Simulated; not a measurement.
# The (111) face of fcc Al (4-atom slab): surface electronic structure

Wanted: the bands by layer, the work function or ionisation potential, and valence spectra of the (111) face of fcc Al (4-atom slab).

Measurements to set the runs against:
- Work function, clean Al(111): 4.24 eV (quoted literature experimental value). Quoted in “Microstructure, Corrosion and Mechanical Properties of TiC Particles/Al-5Mg Composite Fillers for Tungsten Arc Welding of 5083 Aluminum Alloy”, 2019, pmc:6766326.

Program: an electronic-structure code. Level of theory: DFT, PBEsol, plane-wave PAW, scalar-relativistic; PAW set soft_1. Results are calculated unless marked as measured.

## Step 1: The starting structure

The cell holds 4 atoms: 4 Al. Cell: a = 2.864 Å, b = 2.864 Å, c = 21.015 Å, α = 90.0°, β = 90.0°, γ = 60.0°. It derives from Al. How the cell was made: stoichiometric; both faces alike; layers: 4. Regions: L1, 1 atom (1 Al); L2, 1 atom (1 Al); L3, 1 atom (1 Al); rest, 1 atom (1 Al). Vacuum lies along c.

## Step 2: Relaxation

Levels and vacuum steps follow bond lengths, so the atoms are relaxed first. 2 atoms are held to stand for the bulk.

The input, input.yaml:

```yaml
crystal:
  lattice:
    - [2.8637824638, 0.0, 0.0]
    - [1.4318912319, 2.4801083646, 0.0]
    - [0.0, 0.0, 21.0148057707]
  atoms:
    - { symbol: Al, position: [0.0, 0.0, 0.666901513] }
    - { symbol: Al, position: [0.666666667, 0.666666667, 0.555633838] }
    - { symbol: Al, position: [0.333333333, 0.333333333, 0.444366162] }
    - { symbol: Al, position: [0.0, 0.0, 0.333098487] }
kpoints:
  mp_grid: { grid: [12, 12, 1] }
scf:
  occupations: { method: fermi_dirac, width: 0.05 }
  n_extra_bands: 8
hamiltonian:
  xc: pbesol
  pseudopotentials: { kind: paw, paw: { folder: soft_1 }, xc_functional: pbe }
output:
  forces: true
  write_potential: true
  volumetric_format: []
relax:
  f_tol: 0.03
  max_steps: 45
  constraints: [{ sites: [1, 2] }]
```

Launch:

```console
$ dft run input.yaml --threads 4 --pin off --max-ram 11264MiB --backend cpu --events-out ev --progress --plain --runs-dir out
```

Numbers of over 12 decimals in the logs are rounded to 6 here.

The program printed:

```text
scf.n_extra_bands = 8 over 6 filled bands (N_el = 12.0): the run solves 14 bands
Engine: dft, aarch64-unknown-linux-gnu
Pseudopotentials: kind: paw
Pseudopotential: Al, paw, valence charge 3, recommended cutoff 420 eV (normal), soft_1/Al.paw
Functional definition: PBEsol
  exchange = pbesol_x
  correlation = pbesol_c
Crystal: 4 atoms, lattice volume = 149.257 Å³
Basis set: ecut = 420 eV, 2951 PW (Γ), exchange–correlation on 40×40×288 points (8 copies of the dense FFT grid, shifted against one another)
Bands: 14, of which v1, the nominal top of the filled ones, is band 6 counted from 1 (5 counted from 0)
Symmetry: 12 space group operations
Space group: P-3m1 (ITA 164), of the structure as read, at distance tolerance 5.3e-5 Å
k-points: 19 of 144
Non-local potential: Al, projectors of the file, l = 0: 2, l = 1: 2, l = 2: 1
PAW form: soft (Blöchl's): semilocal exchange-correlation on the pseudo side does not see the compensation charge
PAW frozen core: Al, regenerated for the run's functional, and the local potential with it (the file was generated under x = pbe(κ = 0.804, μ = 0.219515), c = pbe(β = 0.066725))
PAW one-centre angular grid: Al, 110 points (default); XC on 64 Gauss nodes
Initial density: superposition of atomic densities (neutral atoms: chi_scale 0, normalization atom)
Initial wavefunctions: pseudopotential atomic-orbital guess
Functional: x = pbesol(κ = 0.804, μ = 0.123457), c = pbesol(β = 0.046)
SCF iter   1: F=—  HF=-2097.978603 eV  |F-HF|=—  |Δ(HF+E_count)|=         —  Δρ=1.91e-2  dr2=4.46e0  ethr=3.10e-3  ⟨swp⟩=9.7  Hψ=2479  notcnv=0  defer=5
preconditioner: auto → LDOS  [metal: Δε(μ)=0.104 eV  Ē_g=8.269 eV  σ=0.050 eV  W_gap=0.46  n_scr=10 (ndim 8)  ℏωp=10.5 eV  f_vac=0.410  D(μ)=1.91/eV (n_scr^D=10)  β→1.0]
SCF iter   2: F=—  HF=-2097.306149 eV  |F-HF|=—  |Δ(HF+E_count)|=   6.72e-1  Δρ=7.21e-3  dr2=1.14e-1  ethr=3.10e-3  ⟨swp⟩=3.2  Hψ=622  notcnv=0  defer=34
SCF iter   3: F=—  HF=-2097.309337 eV  |F-HF|=—  |Δ(HF+E_count)|=   3.19e-3  Δρ=1.93e-3  dr2=3.75e-2  ethr=9.53e-4  ⟨swp⟩=2.4  Hψ=424  notcnv=0  defer=34
SCF iter   4: F=—  HF=-2097.302883 eV  |F-HF|=—  |Δ(HF+E_count)|=   6.45e-3  Δρ=6.45e-4  dr2=6.14e-3  ethr=3.13e-4  ⟨swp⟩=2.6  Hψ=428  notcnv=0  defer=33
SCF iter   5: F=—  HF=-2097.302147 eV  |F-HF|=—  |Δ(HF+E_count)|=   7.37e-4  Δρ=1.97e-4  dr2=3.56e-4  ethr=5.12e-5  ⟨swp⟩=1.7  Hψ=328  notcnv=0  defer=33
SCF iter   6: F=-2097.302109 eV  HF=-2097.302108 eV  |F-HF|=1.96e-7  |Δ(HF+E_count)|=   3.83e-5  Δρ=3.65e-5  dr2=1.02e-5  ethr=1.88e-7  ⟨swp⟩=11.1  Hψ=1884  notcnv=0
SCF 1 converged in 6 iterations: F = -2097.302109 eV  dr2 = 1.02e-5
  greatest PAW one-centre occupation: 0.465 electrons in one spin orbital (limit 2), on the Al atom at site 3 (counted from 0), in its partial waves of l = 0
relax step   1: F+E_penalty+E_count = -2097.30210866 eV  Δ(F+E_penalty+E_count) = +0.000e0 eV  max|allowed force component| = 6.141e-2 eV/Å  Δτ_max = 0.0000 Å  (6 SCF iters, dr2 threshold 2.25e-5 eV, accepted)
Initial density: handed on by an earlier stage of this run
Initial wavefunctions: those handed on with the density
iter 1 solved again at ethr=6.05e-5 eV; its pass at ethr=3.10e-3 eV (dr2=7.27e-3 eV) is discarded
SCF iter   1: F=—  HF=-2097.304288 eV  |F-HF|=—  |Δ(HF+E_count)|=         —  Δρ=7.59e-4  dr2=7.34e-3  ethr=6.05e-5  ⟨swp⟩=2.5  Hψ=1246  notcnv=0  defer=34
preconditioner: auto → LDOS  [metal: Δε(μ)=0.008 eV  Ē_g=7.940 eV  σ=0.050 eV  W_gap=0.04  n_scr=10 (ndim 8)  ℏωp=10.5 eV  f_vac=0.438  D(μ)=2.23/eV (n_scr^D=10)  β→1.0]
SCF iter   2: F=—  HF=-2097.303374 eV  |F-HF|=—  |Δ(HF+E_count)|=   9.15e-4  Δρ=4.17e-4  dr2=9.16e-4  ethr=6.05e-5  ⟨swp⟩=2.2  Hψ=330  notcnv=0  defer=34
SCF iter   3: F=—  HF=-2097.303326 eV  |F-HF|=—  |Δ(HF+E_count)|=   4.76e-5  Δρ=1.27e-4  dr2=1.38e-4  ethr=7.64e-6  ⟨swp⟩=2.2  Hψ=353  notcnv=0  defer=34
SCF iter   4: F=—  HF=-2097.303309 eV  |F-HF|=—  |Δ(HF+E_count)|=   1.74e-5  Δρ=5.21e-5  dr2=3.09e-5  ethr=1.15e-6  ⟨swp⟩=1.8  Hψ=304  notcnv=0  defer=34
SCF iter   5: F=—  HF=-2097.303328 eV  |F-HF|=—  |Δ(HF+E_count)|=   1.89e-5  Δρ=1.09e-5  dr2=1.39e-6  ethr=2.58e-7  ⟨swp⟩=2.1  Hψ=295  notcnv=0  defer=34
SCF iter   6: F=-2097.303328 eV  HF=-2097.303328 eV  |F-HF|=1.68e-8  |Δ(HF+E_count)|=   1.78e-8  Δρ=1.20e-6  dr2=3.33e-8  ethr=8.33e-10  ⟨swp⟩=8.6  Hψ=1560  notcnv=0
SCF 2 converged in 6 iterations: F = -2097.303328 eV  dr2 = 3.33e-8
relax step   2: F+E_penalty+E_count = -2097.30332766 eV  Δ(F+E_penalty+E_count) = -1.219e-3 eV  max|allowed force component| = 2.272e-2 eV/Å  Δτ_max = 0.0315 Å  (6 SCF iters, accepted)
NSCF: frozen V_eff on 19 k-points
the band table was solved once a step of the walk had ended and its energy, with any forces and stress, was formed, with the checks that follow a solve (3047 applications of the Hamiltonian). They found nothing against the state; the energy, forces and stress were not computed again (output.eigenvalues in the input reference)
WARN: The output density's exchange-correlation potential varies sharply where the density is thin. Do not read a vacuum level from v_tot or v_xc, or from such a field of the output density. On a cell that repeats whose density bears no net charge and no dipole along the vacuum's axis use v_es (v_loc + v_h of the components); under efield.dipole_correction with no amplitude use v_es + v_field, which holds any externa [...]
SCF converged after 6 iterations
Free energy (F): -2097.303328 eV
Harris-Foulkes:  -2097.303328 eV  (|F-HF|=1.68e-8)
Internal energy: -2097.286496 eV  (E = F + TS)
E sigma→0 (E₀):  -2097.294912 eV
Entropy (-TS):   -0.016832 eV (-4.208 meV/atom)
Fermi energy:    1.278570 eV
--- Per-component energies (eV) ---
  E_band       = -34.932813
  E_kinetic    = 86.712118
  E_local      = -1982.528943  (includes V_loc(G=0)·N_el)
  E_nonlocal   = 40.503956
  E_hartree    = 974.259526
  E_xc         = -147.367926
  E_vxc        = -114.421595  (∫ρ·V_xc dr)
  E_paw        = -1826.725494  (= ΣΔE_a)
  E_vpaw       = -13.707760  (= ΣTr[D̂ρ^β])
  E_aug_tail   = -0.000011  (compensation charges beyond the density's cutoff)
  E_ewald      = 757.783722
  E_core_change = 0.076556  (= ΣΔE_core)
  E_smearing   = -0.016832  (= −TS)
  E_closure    = -0.000000  (closes the sum)
  Σ components = -2097.303328   (vs F -2097.303328, Δ=0.00e0)
--- Forces (eV/Å), atoms counted from 1 ---
  atom   1  Al    -0.00000000     0.00000000     0.02271601
  atom   2  Al    -0.00000000     0.00000000    -0.22638959
  atom   3  Al     0.00000000    -0.00000000     0.22638959
  atom   4  Al    -0.00000000    -0.00000000    -0.02271601
  max |Σ_I F_I| component: 1.85e-17 eV/Å
--- Band table (eV; the first three rows and the last of 19) ---
  k-point 0: bands = [... 2 lower, -6.7782, -4.5486, -2.0891, 0.8107, 3.4201, 4.9985, 5.3243, 7.2038, ... 4 higher]
  k-point 1: bands = [... 2 lower, -6.6138, -4.3844, -1.9328, 0.9663, 3.5748, 5.1600, 5.4887, 7.3562, ... 4 higher]
  k-point 2: bands = [... 2 lower, -6.1220, -3.8939, -1.4646, 1.4269, 4.0154, 5.6082, 5.9526, 6.5517, ... 4 higher]
  k-point 18: bands = [... 2 lower, -1.7050, -0.8724, -0.8724, -0.7679, 0.6716, 0.6716, 1.6712, 3.1675, ... 4 higher]
--- Relaxed structure (2 steps of the walk, 2 accepted, 0 SCFs on fresh bases) ---
  F+E_penalty+E_count = -2097.30332766 eV   max|allowed force component| = 2.272e-2 eV/Å
  atoms:
    - { symbol: Al, position: [-8.146857008797714e-19, 0, 0.665402] }
    - { symbol: Al, position: [0.666667, 0.666667, 0.555633838] }
    - { symbol: Al, position: [0.333333, 0.333333, 0.444366] }
    - { symbol: Al, position: [8.146857008797718e-19, 0, 0.334598] }
```

The job ended after 1.9 s (4 threads of Arm Neoverse V1, shared host; peak memory 0.39 GiB).

The steps of the relaxation:

| step | energy less that of the first step (eV) | largest force component (eV/Å) |
| --- | --- | --- |
| 1 | 0.0000 | 0.0614 |
| 2 | -0.0012 | 0.0227 |

The run keeps the 12 symmetry operations that it works with, so distortions that break them were not tested.

The atoms that moved most (Å):

```csv
atom,dx,dy,dz,length
Al4,0.000,0.000,0.032,0.032
Al1,0.000,0.000,-0.032,0.032
```

The relaxed structure:

```cif
data_structure
_symmetry_space_group_name_H-M 'P 1'
_symmetry_Int_Tables_number 1
_cell_length_a 2.8638
_cell_length_b 2.8638
_cell_length_c 21.0148
_cell_angle_alpha 90.000
_cell_angle_beta 90.000
_cell_angle_gamma 60.000
_cell_volume 149.26
loop_
_atom_site_label
_atom_site_type_symbol
_atom_site_fract_x
_atom_site_fract_y
_atom_site_fract_z
_atom_site_occupancy
Al1 Al 0.00000 0.00000 0.66540 1
Al2 Al 0.66667 0.66667 0.55563 1
Al3 Al 0.33333 0.33333 0.44437 1
Al4 Al 0.00000 0.00000 0.33460 1
```

Numbers from this step:

```
free energy               : -2097.3033 eV
energy at zero smearing   : -2097.2949 eV
smearing term TS          : 0.01683 eV
Fermi energy              : 1.279 eV
symmetry operations       : 12
work function, upper face : 4.080 eV
work function, lower face : 4.080 eV
```

The relaxation ends 0.3 meV an atom lower, with a largest force component of 0.023 eV/Å on the free atoms.

## Step 3: Bands by layer

This is the main run. States are solved along the surface zone's path and weighed by where they lie along the normal, since photoemission sees the top layers.

The input, input.yaml:

```yaml
crystal:
  lattice:
    - [2.8637824638, 0.0, 0.0]
    - [1.4318912319, 2.4801083646, 0.0]
    - [0.0, 0.0, 21.0148057707]
  atoms:
    - { symbol: Al, position: [0.0, 0.0, 0.665401532] }
    - { symbol: Al, position: [0.6666666667, 0.6666666667, 0.555633838] }
    - { symbol: Al, position: [0.3333333333, 0.3333333333, 0.444366162] }
    - { symbol: Al, position: [0.0, 0.0, 0.334598468] }
kpoints:
  mp_grid: { grid: [18, 18, 1] }
scf:
  occupations: { method: fermi_dirac, width: 0.05 }
  n_extra_bands: 8
hamiltonian:
  xc: pbesol
  pseudopotentials: { kind: paw, paw: { folder: soft_1 }, xc_functional: pbe }
output:
  forces: true
  write_potential: true
  volumetric_format: []
  dos:
    projected: true
    de: 0.05
    e_range: [-30, 12]
    method: { smearing: { sigma: 0.15, scheme: gaussian } }
  eigenstates:
    kpoints:
      - [-0.33333333, 0.33333333, 0.0]
      - [-0.36666667, 0.31666667, 0.0]
      - [-0.4, 0.3, 0.0]
      - [-0.43333333, 0.28333333, 0.0]
      - [-0.46666667, 0.26666667, 0.0]
      - [0.5, 0.25, 0.0]
      # [... 40 more points ...]
      - [-0.36666667, 0.26666667, 0.0]
      - [-0.35, 0.3, 0.0]
    e_range: [-8.0, 4.0]
    unfold:
      supercell_matrix: [[1, 0, 0], [0, 1, 0], [0, 0, 1]]
      layers:
        axis: 3
        edges: [0.144256, 0.418144, 0.581856, 0.583545, 0.855744]
```

The program printed:

```text
[...]
Crystal: 4 atoms, lattice volume = 149.257 Å³
Basis set: ecut = 420 eV, 2951 PW (Γ), exchange–correlation on 40×40×288 points (8 copies of the dense FFT grid, shifted against one another)
Bands: 14, of which v1, the nominal top of the filled ones, is band 6 counted from 1 (5 counted from 0)
Symmetry: 12 space group operations
[...]
k-points: 37 of 324
[...]
SCF iter   1: F=—  HF=-2098.001963 eV  |F-HF|=—  |Δ(HF+E_count)|=         —  Δρ=1.94e-2  dr2=4.69e0  ethr=3.10e-3  ⟨swp⟩=9.7  Hψ=4822  notcnv=0  defer=13
[...]
SCF iter   8: F=-2097.299198 eV  HF=-2097.299198 eV  |F-HF|=1.06e-9  |Δ(HF+E_count)|=   5.36e-8  Δρ=6.01e-7  dr2=1.13e-9  ethr=8.33e-10  ⟨swp⟩=18.6  Hψ=4782  notcnv=0
SCF 1 converged in 8 iterations: F = -2097.299198 eV  dr2 = 1.13e-9
[...]
NSCF: frozen V_eff on 48 k-points
[...]
SCF converged after 8 iterations
Free energy (F): -2097.299198 eV
[...]
Internal energy: -2097.280574 eV  (E = F + TS)
E sigma→0 (E₀):  -2097.289886 eV
Entropy (-TS):   -0.018624 eV (-4.656 meV/atom)
Fermi energy:    1.259474 eV
[...]
--- Forces (eV/Å), atoms counted from 1 ---
  atom   1  Al    -0.00000000     0.00000000     0.01024484
  atom   2  Al    -0.00000000     0.00000000    -0.21050663
  atom   3  Al     0.00000000    -0.00000000     0.21050663
  atom   4  Al    -0.00000000    -0.00000000    -0.01024484
  max |Σ_I F_I| component: 1.85e-17 eV/Å
--- Band table (eV; the first three rows and the last of 37) ---
  k-point 0: bands = [... 2 lower, -6.7698, -4.5369, -2.0813, 0.8185, 3.4237, 4.9959, 5.3164, 7.1990, ... 4 higher]
  k-point 1: bands = [... 2 lower, -6.6967, -4.4639, -2.0118, 0.8878, 3.4927, 5.0679, 5.3897, 7.2682, ... 4 higher]
  k-point 2: bands = [... 2 lower, -6.4778, -4.2452, -1.8035, 1.0947, 3.6970, 5.2815, 5.6078, 7.4456, ... 4 higher]
  k-point 36: bands = [... 2 lower, -1.6932, -0.8575, -0.8575, -0.7547, 0.6801, 0.6801, 1.6792, 3.1764, ... 4 higher]
```

It took 3.4 s on 4 threads; peak memory 0.41 GiB.

This step gave:

```
free energy                                    : -2097.2992 eV
energy at zero smearing                        : -2097.2899 eV
smearing term TS                               : 0.01862 eV
Fermi energy                                   : 1.259 eV
zero of energy                                 : Fermi level
share of occupied states in no projected shell : 0.0158 of the occupied states in the window
DOS at the Fermi level                         : 2.219 states/eV/cell
work function, upper face                      : 4.089 eV
work function, lower face                      : 4.089 eV
```

A(k,E), total over k along the path and E. Zero: Fermi level.

Values in eV⁻¹, 12 rows by 16 columns, each cell a mean:
```
1.40 1.43 1.46 0.76 0.12 0.49 0.81 0.69 0.22 0.61 1.19 0.56 1.03 1.13 1.13 1.85
1.19 1.60 1.88 0.89 0.26 0.09 0.11 0.10 0.12 0.69 0.86 0.84 0.57 0.33 1.43 1.18
1.21 1.61 1.29 0.19 0.75 0.48 0.20 0.30 0.75 0.49 0.87 1.07 1.20 1.71 1.64 0.82
1.41 1.86 0.95 0.18 0.13 0.57 0.84 0.75 0.27 0.10 0.92 0.92 0.76 0.42 0.83 1.91
1.72 1.72 0.28 0.67 0.11 0.08 0.10 0.09 0.08 0.35 0.79 1.05 0.76 0.84 1.39 1.52
2.63 0.73 0.57 0.33 0.69 0.16 0.09 0.11 0.40 0.68 0.23 1.16 1.13 1.30 0.83 2.26
1.77 0.58 0.50 0.29 0.35 0.84 0.80 0.84 0.65 0.15 0.60 0.85 0.96 0.67 1.69 2.20
0.73 0.68 0.36 0.67 0.16 0.15 0.25 0.20 0.12 0.46 0.44 0.73 1.67 1.91 1.84 0.85
0.32 0.76 0.60 0.25 0.75 0.22 0.12 0.14 0.51 0.59 0.35 0.64 1.61 1.81 0.75 0.13
0.07 0.76 0.57 0.47 0.26 0.82 0.84 0.86 0.55 0.18 0.65 0.69 0.58 0.24 0.11 0.06
0.04 0.40 0.76 0.59 0.34 0.14 0.18 0.16 0.15 0.67 0.48 0.85 0.14 0.07 0.05 0.04
0.03 0.08 0.78 0.46 0.69 0.53 0.08 0.29 0.78 0.37 0.77 0.47 0.05 0.04 0.03 0.02
```
Columns: k along the path (Å⁻¹) from 0 to 3.46; rows upwards: E (eV) from -7.7 to 2.34.

A(k,E), top over k along the path and E. Zero: Fermi level.

Ten even steps from '0' (0.01 eV⁻¹) to '9' (1.11 eV⁻¹), each cell a mean:
```
724336100124443101342204544326
425353100000100000231122112455
245454310000000000232041002661
253651131000000003321321112323
333730013200000131022413466413
346430000232223310015314431232
635322000012321000014131100267
365102100000000000033331001453
454200310000000000211322234453
962210130000000002201413444229
642020013100000132001233432157
622011001321112320002132111565
231102100123432100021042237633
121200200000000000210226884330
022110120000000001200224334300
013120012000000022002124442000
001212002210001220012132110000
001212100133333100021310000000
000220200001110000211210000000
000121120000000002203200000000
000013012100000022022100000000
000012201320001320131000000000
```
Columns: k along the path (Å⁻¹) from 0 to 3.46; rows upwards: E (eV) from -7.7 to 2.34.

A(k,E), middle over k along the path and E. Zero: Fermi level.

Ten even steps from '0' (0.01 eV⁻¹) to '9' (1.68 eV⁻¹), each cell a mean:
```
512214200001111001221101222114
213224100000000000211011002143
123235200000000000111020002331
132251010000000001211111012211
221340001100000011021202345311
222430000111111100012202321311
312511000001110000012021000344
235201000000000000012120001332
246200100000000000102111122252
473110010000000001101302222224
551010001000000011001212221035
921011000110001100002321000239
411101000011111000010041112356
220100100000000000110132332561
021110110000000001100123237610
011010011000000011001016884100
002101001210000110001023310000
002101000122222100010121000000
000200100000100000100120000000
000210010000000001101200000000
000121001000000011001200000000
000021001210001210012000000000
```
Columns: k along the path (Å⁻¹) from 0 to 3.46; rows upwards: E (eV) from -7.7 to 2.34.

Peaks of A(k,E) at the labelled points: for each region the eleven nearest the zero at most, each over 6 % of that point's highest, and the highest may be left out; weight and spread sum the levels within three half widths or 0.3 eV, so near peaks share levels. Peaks of the spectral function, the first 40 of 45 rows:

```csv
point,weight on,E (eV),A (1/eV),weight near the peak,rms spread of levels (eV)
K,total,-2.98,4.794,3,0.047
K,total,-2.08,4.816,3,0.048
K,total,-0.58,3.391,2,0
K,total,0.42,1.835,1,0
K,total,2.14,3.922,3,0.117
K,top,-2.98,0.974,0.576,0.046
K,top,-2.1,1.836,1.167,0.047
K,top,-0.58,1.14,0.672,0
K,top,0.42,0.636,0.349,0
K,top,2.14,1.227,0.974,0.121
K,middle,-2.98,2.798,1.817,0.048
K,middle,-2.08,1.103,0.633,0.051
K,middle,-0.58,1.109,0.655,0
K,middle,0.42,0.561,0.302,0
K,middle,2.16,1.43,1.023,0.104
Γ,total,-5.8,1.605,1,0
Γ,total,-3.34,1.613,1,0
Γ,total,-0.44,1.614,1,0
Γ,total,2.16,1.629,1,0
Γ,top,-5.8,0.51,0.317,0
Γ,top,-3.34,0.61,0.379,0
Γ,top,-0.44,0.572,0.354,0
Γ,top,2.16,0.618,0.38,0
Γ,middle,-5.8,0.57,0.356,0
Γ,middle,-3.34,0.38,0.235,0
Γ,middle,-0.44,0.465,0.29,0
Γ,middle,2.16,0.307,0.19,0
M,total,-4.88,3.287,2,0.027
M,total,-3.94,3.368,2,0.009
M,total,-2.48,1.866,2,0.289
M,total,-1.9,1.847,2,0.289
M,total,0.06,2.679,2,0.093
M,total,2.14,2.031,2,0.179
M,top,-4.88,0.669,0.389,0.027
M,top,-3.94,1.296,0.787,0.009
M,top,-2.48,0.607,0.665,0.289
M,top,-1.9,0.628,0.665,0.289
M,top,0.04,0.864,0.641,0.093
M,top,2.14,0.763,0.75,0.179
M,middle,-4.88,1.914,1.202,0.027
```

The DOS has structure finer than the step of the table below, so its rows give means over 0.5 eV, whole bins alone (the curve runs from -12.6 to 3.92 eV). Peaks (eV: height): total -0.07: 2.32, 0.82: 2.60, 1.43: 2.25, 2.23: 2.53, 2.62: 2.65, 3.02: 2.72, 3.62: 2.74; Al 3p -2.38: 1.49, -1.68: 1.52, -0.17: 1.52, 0.93: 1.79, 2.62: 1.75, 3.02: 1.89, 3.62: 1.65; Al 3s -5.28: 0.650, -0.97: 0.644, -0.07: 0.782, 0.82: 0.668, 1.43: 0.741, 2.23: 0.717, 3.62: 0.643.

The DOS by E, zero at the Fermi level; means over each step; values in states/eV/cell:

```csv
E (eV),total,Al 3p,Al 3s
-11.5,0,0,0
-11.0,0.0305,0.00600,0.0245
-10.5,0.273,0.0890,0.184
-10.0,0.342,0.168,0.174
-9.5,0.580,0.312,0.267
-9.0,0.599,0.358,0.240
-8.5,0.609,0.387,0.222
-8.0,0.814,0.511,0.300
-7.5,0.842,0.531,0.307
-7.0,1.02,0.669,0.347
-6.5,0.845,0.559,0.282
-6.0,1.10,0.719,0.375
-5.5,1.18,0.706,0.464
-5.0,1.29,0.802,0.475
-4.5,1.23,0.786,0.429
-4.0,1.33,0.886,0.432
-3.5,1.30,0.903,0.375
-3.0,1.70,1.25,0.426
-2.5,1.66,1.25,0.384
-2.0,1.32,1.00,0.287
-1.5,1.63,1.14,0.449
-1.0,1.59,1.00,0.537
-0.5,1.59,1.06,0.466
0.0,2.07,1.33,0.648
0.5,1.67,1.12,0.447
1.0,2.11,1.46,0.513
1.5,1.92,1.19,0.569
2.0,1.81,1.18,0.462
2.5,2.40,1.53,0.596
3.0,2.23,1.48,0.437
3.5,2.24,1.37,0.528
```

(Continued in part 2 of 2.)

[Logs are printed without paths, hosts, clocks, repeated set-up lines and the standing remarks that a program may print on its own settings, such as how far it seeks lower states.]

[Hosts, paths, dates, database ids (printed as entryN), source tags and the programs' standing remarks are cut or masked in the printed files.]

[Maps of the electrostatic potential energy from the program leave out the sawtooth potential of an applied field or a dipole correction, so their vacuum need not be flat; work functions include it.]
